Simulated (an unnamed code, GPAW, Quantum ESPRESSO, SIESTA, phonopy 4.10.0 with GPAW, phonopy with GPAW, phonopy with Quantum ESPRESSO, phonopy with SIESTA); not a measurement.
# BiClO (P4/nmm): frozen phonons in the unit cell, part 2 of 3

Wanted: relaxed cell and Γ modes of BiClO (P4/nmm), from more than one program.

Quantum ESPRESSO 7.5; DFT LDA, scalar-relativistic, plane waves, JTH PAW pseudopotentials (first level; the others are named where they enter).

So far, highest optical zone-centre mode (no LO-TO term) (cm⁻¹): step 5 (force constants by phonopy, Quantum ESPRESSO LDA (own cell)) 477.

## (6) The level's own cell, GPAW LDA

A level has its own equilibrium cell, which is sought here; levels that aren't relaxed below take the first one's cell. Plane waves don't move with the atoms and converge with the cutoff; the PAW setups add fixed atomic parts.

This step: DFT LDA, scalar-relativistic, plane waves, GPAW PAW setups (GPAW 26.7.0).

File relax.py:

```python
import os
import numpy as np
from ase.io import read, write
from gpaw import GPAW, PW, FermiDirac
from ase.constraints import FixSymmetry
from ase.optimize import BFGS
from ase.filters import FrechetCellFilter

def calculator(label):
    return GPAW(mode=PW(850), xc='LDA', kpts={'size': (6, 6, 4), 'gamma': True}, occupations=FermiDirac(0.01),
                convergence={'forces': 1e-4, 'density': 1e-7}, maxiter=200, txt=label + '.txt')

atoms = read('POSCAR')
atoms.set_constraint(FixSymmetry(atoms, symprec=1e-3))
atoms.calc = calculator('relax')
opt = BFGS(FrechetCellFilter(atoms), trajectory='relax.traj')
if not opt.run(fmax=0.002, steps=80):
    raise RuntimeError('relaxation not converged')
print('cell', atoms.cell.cellpar().round(4), 'volume per atom', round(atoms.get_volume() / len(atoms), 4))
```

File POSCAR:

```
Bi Cl O 
 1.0000000000000000
     3.8466543999999998    0.0000000000000000    0.0000000000000000
     0.0000000000000000    3.8466543999999998    0.0000000000000000
     0.0000000000000000    0.0000000000000000    7.1585213999999970
 Bi  Cl  O  
   2   2   2
Direct
  0.5000000000000000  0.0000000000000000  0.3252703000000000
  0.0000000000000000  0.5000000000000000  0.6747297000000000
  0.0000000000000000  0.5000000000000000  0.1446194000000000
  0.5000000000000000  0.0000000000000000  0.8553805999999999
  0.0000000000000000  0.0000000000000000  0.4999999999999999
  0.5000000000000000  0.5000000000000000  0.4999999999999999
```

Launch:

```console
$ mpirun -n 4 gpaw python relax.py
```

The program printed:

```text
[clock times left out]
Step          Energy          fmax
BFGS:    0      -35.238160        0.018695
BFGS:    1      -35.238171        0.013324
BFGS:    2      -35.238195        0.010625
BFGS:    3      -35.238200        0.011283
BFGS:    4      -35.238229        0.013648
BFGS:    5      -35.238242        0.012455
[...]
BFGS:   14      -35.238310        0.003546
BFGS:   15      -35.238309        0.002541
BFGS:   16      -35.238309        0.000829
cell [ 3.8447  3.8447  7.1742 90.     90.     90.    ] volume per atom 17.6742
cell [ 3.8447  3.8447  7.1742 90.     90.     90.    ] volume per atom 17.6742
cell [ 3.8447  3.8447  7.1742 90.     90.     90.    ] volume per atom 17.6742
cell [ 3.8447  3.8447  7.1742 90.     90.     90.    ] volume per atom 17.6742
```

Step by step:

```
step  energy less that of the first step (eV)  largest force (eV/Å)  volume (Å³)
   1                                   0.0000                0.0187       105.92
   2                                   0.0000                0.0133       105.92
   3                                   0.0000                0.0074       105.91
   4                                   0.0000                0.0067       105.91
   5                                  -0.0001                0.0093       105.92
   6                                  -0.0001                0.0048       105.94
   7                                  -0.0001                0.0064       105.95
   8                                  -0.0001                0.0067       105.97
   9                                  -0.0001                0.0102       106.00
  10                                  -0.0001                0.0103       106.04
  11                                  -0.0001                0.0051       106.07
  12                                  -0.0002                0.0010       106.07
  13                                  -0.0002                0.0017       106.07
  14                                  -0.0002                0.0029       106.06
  15                                  -0.0001                0.0035       106.05
  16                                  -0.0001                0.0025       106.05
  17                                  -0.0001                0.0008       106.05
```

```
conventional cell, symmetrised  before  after  change
                         a (Å)   3.847  3.845  -0.1 %
                         b (Å)   3.847  3.845  -0.1 %
                         c (Å)   7.159  7.174  +0.2 %
              volume (Å³/atom)   17.65  17.67  +0.1 %
```

Final coordinates:

```
CELL_PARAMETERS angstrom
3.84466 0.00000 0.00000
0.00000 3.84466 0.00000
0.00000 0.00000 7.17423
ATOMIC_POSITIONS crystal
Bi 0.50000 0.00000 0.32566
Bi 0.00000 0.50000 0.67434
Cl 0.00000 0.50000 0.14520
Cl 0.50000 0.00000 0.85480
O 0.00000 0.00000 0.50000
O 0.50000 0.50000 0.50000
```

Worked out from the results:

- volume per atom: 17.67 Å³

Its volume is 0.1 % above that of the first level. The cutoff is raised for this step, since the stress converges more slowly than the forces and a low one would shrink the cell.

## (7) Displaced cells, GPAW LDA (own cell)

File forces.py:

```python
import os
import numpy as np
from ase.io import read, write
from gpaw import GPAW, PW, FermiDirac
from glob import glob
from ase.parallel import parprint, world

def calculator(label):
    return GPAW(mode=PW(650), xc='LDA', kpts={'size': (6, 6, 4), 'gamma': True}, occupations=FermiDirac(0.01),
                convergence={'forces': 1e-4, 'density': 1e-7}, maxiter=200, txt=label + '.txt')

forces = []
for name in sorted(glob('POSCAR-*')):
    atoms = read(name, format='vasp')
    atoms.calc = calculator(name.replace('POSCAR', 'disp'))
    forces.append(atoms.get_forces())
    parprint(name, 'energy', round(atoms.get_potential_energy(), 6), 'eV  largest force', round(float(abs(forces[-1]).max()), 5), 'eV/A', flush=True)
if world.rank == 0:
    np.save('forces.npy', np.array(forces))
```

File POSCAR:

```
Bi Cl O 
 1.0000000000000000
     3.8446625999999999    0.0000000000000000    0.0000000000000000
     0.0000000000000000    3.8446625999999999    0.0000000000000000
     0.0000000000000000    0.0000000000000000    7.1742348999999992
 Bi  Cl  O  
   2   2   2
Direct
  0.5000000000000000  0.0000000000000000  0.3256604000000000
  0.0000000000000000  0.5000000000000000  0.6743395999999999
  0.0000000000000000  0.5000000000000000  0.1451989000000000
  0.5000000000000000  0.0000000000000000  0.8548010999999999
  0.0000000000000000  0.0000000000000000  0.4999999999999999
  0.5000000000000000  0.5000000000000000  0.4999999999999999
```

File displace.py:

```python
import phonopy
from phonopy.interface.calculator import read_crystal_structure, write_supercells_with_displacements

cell, info = read_crystal_structure('POSCAR', interface_mode='vasp')
ph = phonopy.Phonopy(cell, supercell_matrix=[1, 1, 1], primitive_matrix='P')
ph.generate_displacements(distance=0.02)
write_supercells_with_displacements('vasp', ph.supercell, ph.supercells_with_displacements)
ph.save('phonopy_disp.yaml')
print(len(ph.supercells_with_displacements), 'displaced supercells of', len(ph.supercell), 'atoms')
```

Launch:

```console
$ python displace.py
$ mpirun -n 4 gpaw python forces.py
```

The program printed:

```text
POSCAR-001 energy -35.1566 eV  largest force 0.26271 eV/A
POSCAR-002 energy -35.156666 eV  largest force 0.25582 eV/A
POSCAR-003 energy -35.158407 eV  largest force 0.06444 eV/A
POSCAR-004 energy -35.1584 eV  largest force 0.06467 eV/A
POSCAR-005 energy -35.157026 eV  largest force 0.19217 eV/A
POSCAR-006 energy -35.156994 eV  largest force 0.19396 eV/A
```

Worked out from the results:

| Item | Value |
| --- | --- |
| net force left over, by displaced cell | 0, 0, 2.00e-5, 1.00e-5, 1.20e-4, 1.20e-4 eV/Å |

The largest force components lie between 0.064 and 0.26 eV/Å. The forces are taken at 650 eV, well under the cutoff of the relaxation, so they carry a larger basis error.

## (8) From forces to phonons, GPAW LDA (own cell)

File phonons.py:

```python
import numpy as np
import phonopy

ph = phonopy.load('phonopy_disp.yaml', produce_fc=False, is_nac=False)
f = np.load('forces.npy')
ph.forces = f - f.mean(axis=1, keepdims=True)
ph.produce_force_constants()
ph.symmetrize_force_constants()
ph.run_qpoints([[0, 0, 0]])
print('THz', np.round(ph.qpoints.frequencies[0], 3))
ph.set_irreps([0, 0, 0], degeneracy_tolerance=0.05)
ph.show_irreps()
```

Launch:

```console
$ python phonons.py
```

The program printed:

```text
THz [-0.     0.     0.     2.231  2.231  3.011  3.011  4.     4.5    4.688
  4.688  5.936  8.904  8.904 12.015 13.54  13.54  14.272]

-------------------------------
  Irreducible representations
-------------------------------
q-point: [0. 0. 0.]
Point group: 4/mmm
Point group at q-point: 4/mmm

Original rotation matrices:

     1         2         3         4         5         6
 --------  --------  --------  --------  --------  --------
  1  0  0   0 -1  0  -1  0  0   0  1  0   1  0  0   0 -1  0
  0  1  0   1  0  0   0 -1  0  -1  0  0   0 -1  0  -1  0  0
  0  0  1   0  0  1   0  0  1   0  0  1   0  0 -1   0  0 -1

     7         8         9        10        11        12
 --------  --------  --------  --------  --------  --------
 -1  0  0   0  1  0  -1  0  0   0  1  0   1  0  0   0 -1  0
  0  1  0   1  0  0   0 -1  0  -1  0  0   0  1  0   1  0  0
  0  0 -1   0  0 -1   0  0 -1   0  0 -1   0  0 -1   0  0 -1

    13        14        15        16
 --------  --------  --------  --------
 -1  0  0   0  1  0   1  0  0   0 -1  0
  0  1  0   1  0  0   0 -1  0  -1  0  0
  0  0  1   0  0  1   0  0  1   0  0  1

Transformation matrix:

 1.000  0.000  0.000
 0.000  1.000  0.000
 0.000  0.000  1.000

Rotation matrices after transformation matrix:

     E        C4        C2        C4        C2'      C2''
 --------  --------  --------  --------  --------  --------
  1  0  0   0 -1  0  -1  0  0   0  1  0   1  0  0   0 -1  0
  0  1  0   1  0  0   0 -1  0  -1  0  0   0 -1  0  -1  0  0
  0  0  1   0  0  1   0  0  1   0  0  1   0  0 -1   0  0 -1

    C2'      C2''        i        S4        sgh       S4
 --------  --------  --------  --------  --------  --------
 -1  0  0   0  1  0  -1  0  0   0  1  0   1  0  0   0 -1  0
  0  1  0   1  0  0   0 -1  0  -1  0  0   0  1  0   1  0  0
  0  0 -1   0  0 -1   0  0 -1   0  0 -1   0  0 -1   0  0 -1

    sgv       sgd       sgv       sgd
 --------  --------  --------  --------
 -1  0  0   0  1  0   1  0  0   0 -1  0
  0  1  0   1  0  0   0 -1  0  -1  0  0
  0  0  1   0  0  1   0  0  1   0  0  1

Character table:

  1 (  -0.000): Not found. Try adjusting tolerance value in IRREPS.
    ( 3,   0.0) ( 1,   0.0) ( 1, 180.0) ( 1,   0.0) ( 1, 180.0) ( 1, 180.0)
    ( 1, 180.0) ( 1, 180.0) ( 3, 180.0) ( 1, 180.0) ( 1,   0.0) ( 1, 180.0)
    ( 1,   0.0) ( 1,   0.0) ( 1,   0.0) ( 1,   0.0)

  4 (   2.231): Eg
    ( 2,   0.0) ( 0,   0.0) ( 2, 180.0) ( 0,   0.0) ( 0,   0.0) ( 0,   0.0)
    ( 0,   0.0) ( 0,   0.0) ( 2,   0.0) ( 0,   0.0) ( 2, 180.0) ( 0,   0.0)
    ( 0,   0.0) ( 0,   0.0) ( 0,   0.0) ( 0,   0.0)

  6 (   3.011): Eu
    ( 2,   0.0) ( 0,   0.0) ( 2, 180.0) ( 0,   0.0) ( 0,   0.0) ( 0,   0.0)
    ( 0,   0.0) ( 0,   0.0) ( 2, 180.0) ( 0,   0.0) ( 2,   0.0) ( 0,   0.0)
    ( 0,   0.0) ( 0,   0.0) ( 0,   0.0) ( 0,   0.0)

  8 (   4.000): A2u
    ( 1,   0.0) ( 1,   0.0) ( 1,   0.0) ( 1,   0.0) ( 1, 180.0) ( 1, 180.0)
    ( 1, 180.0) ( 1, 180.0) ( 1, 180.0) ( 1, 180.0) ( 1, 180.0) ( 1, 180.0)
    ( 1,   0.0) ( 1,   0.0) ( 1,   0.0) ( 1,   0.0)

  9 (   4.500): A1g
    ( 1,   0.0) ( 1,   0.0) ( 1,   0.0) ( 1,   0.0) ( 1,   0.0) ( 1,   0.0)
    ( 1,   0.0) ( 1,   0.0) ( 1,   0.0) ( 1,   0.0) ( 1,   0.0) ( 1,   0.0)
    ( 1,   0.0) ( 1,   0.0) ( 1,   0.0) ( 1,   0.0)

 10 (   4.688): Eg
    ( 2,   0.0) ( 0,   0.0) ( 2, 180.0) ( 0,   0.0) ( 0,   0.0) ( 0,   0.0)
    ( 0,   0.0) ( 0,   0.0) ( 2,   0.0) ( 0,   0.0) ( 2, 180.0) ( 0,   0.0)
    ( 0,   0.0) ( 0,   0.0) ( 0,   0.0) ( 0,   0.0)

 12 (   5.936): A1g
    ( 1,   0.0) ( 1,   0.0) ( 1,   0.0) ( 1,   0.0) ( 1,   0.0) ( 1,   0.0)
    ( 1,   0.0) ( 1,   0.0) ( 1,   0.0) ( 1,   0.0) ( 1,   0.0) ( 1,   0.0)
    ( 1,   0.0) ( 1,   0.0) ( 1,   0.0) ( 1,   0.0)

 13 (   8.904): Eu
    ( 2,   0.0) ( 0,   0.0) ( 2, 180.0) ( 0,   0.0) ( 0,   0.0) ( 0,   0.0)
    ( 0,   0.0) ( 0,   0.0) ( 2, 180.0) ( 0,   0.0) ( 2,   0.0) ( 0,   0.0)
    ( 0,   0.0) ( 0,   0.0) ( 0,   0.0) ( 0,   0.0)

 15 (  12.015): B1g
    ( 1,   0.0) ( 1, 180.0) ( 1,   0.0) ( 1, 180.0) ( 1,   0.0) ( 1, 180.0)
    ( 1,   0.0) ( 1, 180.0) ( 1,   0.0) ( 1, 180.0) ( 1,   0.0) ( 1, 180.0)
    ( 1,   0.0) ( 1, 180.0) ( 1,   0.0) ( 1, 180.0)

 16 (  13.540): Eg
    ( 2,   0.0) ( 0,   0.0) ( 2, 180.0) ( 0,   0.0) ( 0,   0.0) ( 0,   0.0)
    ( 0,   0.0) ( 0,   0.0) ( 2,   0.0) ( 0,   0.0) ( 2, 180.0) ( 0,   0.0)
    ( 0,   0.0) ( 0,   0.0) ( 0,   0.0) ( 0,   0.0)

 18 (  14.272): A2u
    ( 1,   0.0) ( 1,   0.0) ( 1,   0.0) ( 1,   0.0) ( 1, 180.0) ( 1, 180.0)
    ( 1, 180.0) ( 1, 180.0) ( 1, 180.0) ( 1, 180.0) ( 1, 180.0) ( 1, 180.0)
    ( 1,   0.0) ( 1,   0.0) ( 1,   0.0) ( 1,   0.0)
```

Numbers from this step:

* highest optical zone-centre mode (no LO-TO term): 476.1 cm⁻¹
* lowest optical zone-centre mode: 74.41 cm⁻¹

No LO-TO term; unit eigenvectors of the mass-weighted matrix. The modes at Γ (shares of kinetic energy by element, %):

```
mode  frequency (cm⁻¹)  Bi %  Cl %  O %
   1               0.0    80    14    6
   2               0.0    80    14    6
   3               0.0    80    14    6
   4              74.4   100     0    0
   5              74.4   100     0    0
   6             100.4    17    80    3
   7             100.4    17    80    3
   8             133.4    16    84    0
   9             150.1    78    22    0
  10             156.4     0   100    0
  11             156.4     0   100    0
  12             198.0    22    78    0
  13             297.0     3     6   91
  14             297.0     3     6   91
  15             400.8     0     0  100
  16             451.7     0     0  100
  17             451.7     0     0  100
  18             476.1     4     3   93
```

The highest optical mode goes from 476.6 cm⁻¹ in the first level to 476.1 cm⁻¹, in a cell 0.1 % larger.

## (9) The two compared: Quantum ESPRESSO LDA JTH PAW 50 (own cell) and GPAW LDA 650 (own cell)

Modes are matched by rank at each shared wavevector, so modes of unlike symmetry can be paired where their order differs.

Worked out from the results:

- root-mean-square difference: 1.99 cm⁻¹
- largest difference: 4.2 cm⁻¹

The 12 of 15 modes that differ most. Frequencies side by side:

```
q (reciprocal lattice)  mode  Quantum ESPRESSO LDA JTH PAW 50 (own cell) (cm⁻¹)  GPAW LDA 650 (own cell) (cm⁻¹)
                 0 0 0     4                                              76.02                           74.41
                 0 0 0     5                                              76.02                           74.41
                 0 0 0     6                                              102.2                           100.4
                 0 0 0     7                                              102.2                           100.4
                 0 0 0     9                                              150.7                           150.1
                 0 0 0    10                                              157.8                           156.4
                 0 0 0    11                                              157.8                           156.4
                 0 0 0    13                                              301.2                             297
                 0 0 0    14                                              301.2                             297
                 0 0 0    15                                              403.1                           400.8
                 0 0 0    16                                              450.7                           451.7
                 0 0 0    17                                              450.7                           451.7
```

The largest difference on the solved modes is 4.2 cm⁻¹, 0.88 % of the first level's highest frequency, between 301 and 297 cm⁻¹ as paired by rank.

## (10) The level's own cell, SIESTA LDA DZP

A level has its own equilibrium cell, which is sought here; levels that aren't relaxed below take the first one's cell. Strictly confined atomic orbitals (DZP) keep the basis small; forces then carry an error of the basis and a ripple from the real-space grid.

This step: DFT LDA, numerical atomic orbitals (DZP), PseudoDojo norm-conserving pseudopotentials converted to PSML (SIESTA 5.4.2).

File relax.py:

```python
import os
import numpy as np
from ase.io import read, write
from ase.units import Rydberg
from ase.calculators.siesta import Siesta
from ase.calculators.siesta.parameters import Species
from ase.constraints import FixSymmetry
from ase.optimize import BFGS
from ase.filters import FrechetCellFilter

def calculator(label):
    return Siesta(label='siesta', directory=label, command='mpirun -n 4 siesta < PREFIX.fdf > PREFIX.out', xc='PW92', basis_set='DZP',
                  energy_shift=0.005 * Rydberg, mesh_cutoff=800 * Rydberg, spin='non-polarized', pseudo_path=os.path.abspath('pseudo'), symlink_pseudos=True,
                  species=[Species(symbol=e, basis_set='DZP', pseudopotential=e + '.psml') for e in ['Bi', 'Cl', 'O']],
                  fdf_arguments={'kgrid.MonkhorstPack': ['6 0 0 0.0', '0 6 0 0.0', '0 0 4 0.0'], 'SCF.DM.Tolerance': 1e-6, 'MaxSCFIterations': 200, 'SCF.MustConverge': True,
                                 'ElectronicTemperature': '0.01 eV', 'SCF.Mixer.Weight': 0.2, 'SCF.Mixer.History': 8, 'Diag.ParallelOverK': True,
                                 'Grid.CellSampling': ['0.5 0.5 0.0', '0.5 0.0 0.5', '0.0 0.5 0.5']})

atoms = read('POSCAR')
atoms.set_constraint(FixSymmetry(atoms, symprec=1e-3))
atoms.calc = calculator('relax')
opt = BFGS(FrechetCellFilter(atoms), trajectory='relax.traj')
if not opt.run(fmax=0.002, steps=80):
    raise RuntimeError('relaxation not converged')
print('cell', atoms.cell.cellpar().round(4), 'volume per atom', round(atoms.get_volume() / len(atoms), 4))
```

File POSCAR:

```
Bi Cl O 
 1.0000000000000000
     3.8466543999999998    0.0000000000000000    0.0000000000000000
     0.0000000000000000    3.8466543999999998    0.0000000000000000
     0.0000000000000000    0.0000000000000000    7.1585213999999970
 Bi  Cl  O  
   2   2   2
Direct
  0.5000000000000000  0.0000000000000000  0.3252703000000000
  0.0000000000000000  0.5000000000000000  0.6747297000000000
  0.0000000000000000  0.5000000000000000  0.1446194000000000
  0.5000000000000000  0.0000000000000000  0.8553805999999999
  0.0000000000000000  0.0000000000000000  0.4999999999999999
  0.5000000000000000  0.5000000000000000  0.4999999999999999
```

Launch:

```console
$ python relax.py
```

The program printed:

```text
[clock times left out]
Step          Energy          fmax
BFGS:    0    -6250.533788        0.685769
BFGS:    1    -6250.549002        0.443002
BFGS:    2    -6250.563466        0.140141
[...]
BFGS:   17    -6250.574006        0.002763
BFGS:   18    -6250.574008        0.000173
cell [ 3.8913  3.8913  7.0549 90.     90.     90.    ] volume per atom 17.8045
```

Step by step:

```
step  energy less that of the first step (eV)  largest force (eV/Å)  volume (Å³)
   1                                   0.0000                0.6858       105.92
   2                                  -0.0152                0.4428       106.17
   3                                  -0.0297                0.0848       106.77
   4                                  -0.0306                0.0796       106.88
   5                                  -0.0346                0.0897       107.51
   6                                  -0.0354                0.0313       107.66
   7                                  -0.0358                0.0253       107.68
   8                                  -0.0361                0.0561       107.65
   9                                  -0.0370                0.1105       107.53
  10                                  -0.0382                0.1399       107.33
  11                                  -0.0394                0.1093       107.09
  12                                  -0.0400                0.0432       106.97
  13                                  -0.0401                0.0194       106.97
  14                                  -0.0401                0.0184       106.97
  15                                  -0.0401                0.0152       106.97
  16                                  -0.0402                0.0130       106.93
  17                                  -0.0402                0.0096       106.87
  18                                  -0.0402                0.0028       106.83
  19                                  -0.0402                0.0002       106.83
```

```
conventional cell, symmetrised  before  after  change
                         a (Å)   3.847  3.891  +1.2 %
                         b (Å)   3.847  3.891  +1.2 %
                         c (Å)   7.159  7.055  -1.4 %
              volume (Å³/atom)   17.65  17.80  +0.9 %
```

The atoms that moved most (Å, as changes of fractional coordinates times the final cell):

```
atom     dx     dy      dz  length
 Bi1  0.000  0.000  -0.035   0.035
 Bi2  0.000  0.000   0.035   0.035
 Cl3  0.000  0.000  -0.023   0.023
 Cl4  0.000  0.000   0.023   0.023
```

Final coordinates:

```
Bi Cl O
1.0
     3.89130    0.00000    0.00000
     0.00000    3.89130    0.00000
     0.00000    0.00000    7.05491
Bi Cl O
2 2 2
Direct
  0.50000 0.00000 0.32030
  0.00000 0.50000 0.67970
  0.00000 0.50000 0.14142
  0.50000 0.00000 0.85858
  0.00000 0.00000 0.50000
  0.50000 0.50000 0.50000
```

Numbers from this step:

| Item | Value |
| --- | --- |
| volume per atom | 17.80 Å³ |

Its volume is 0.9 % above that of the first level.

[end of part 2 of 3]

[Host names and launcher messages were left out of these logs when they were recorded.]

[Logs are printed without paths, hosts, clocks, repeated set-up lines and the standing remarks that a program may print on its own settings, such as how far it seeks lower states.]

[Hosts, paths, dates, database ids (printed as entryN), source tags and the programs' standing remarks are cut or masked in the printed files.]
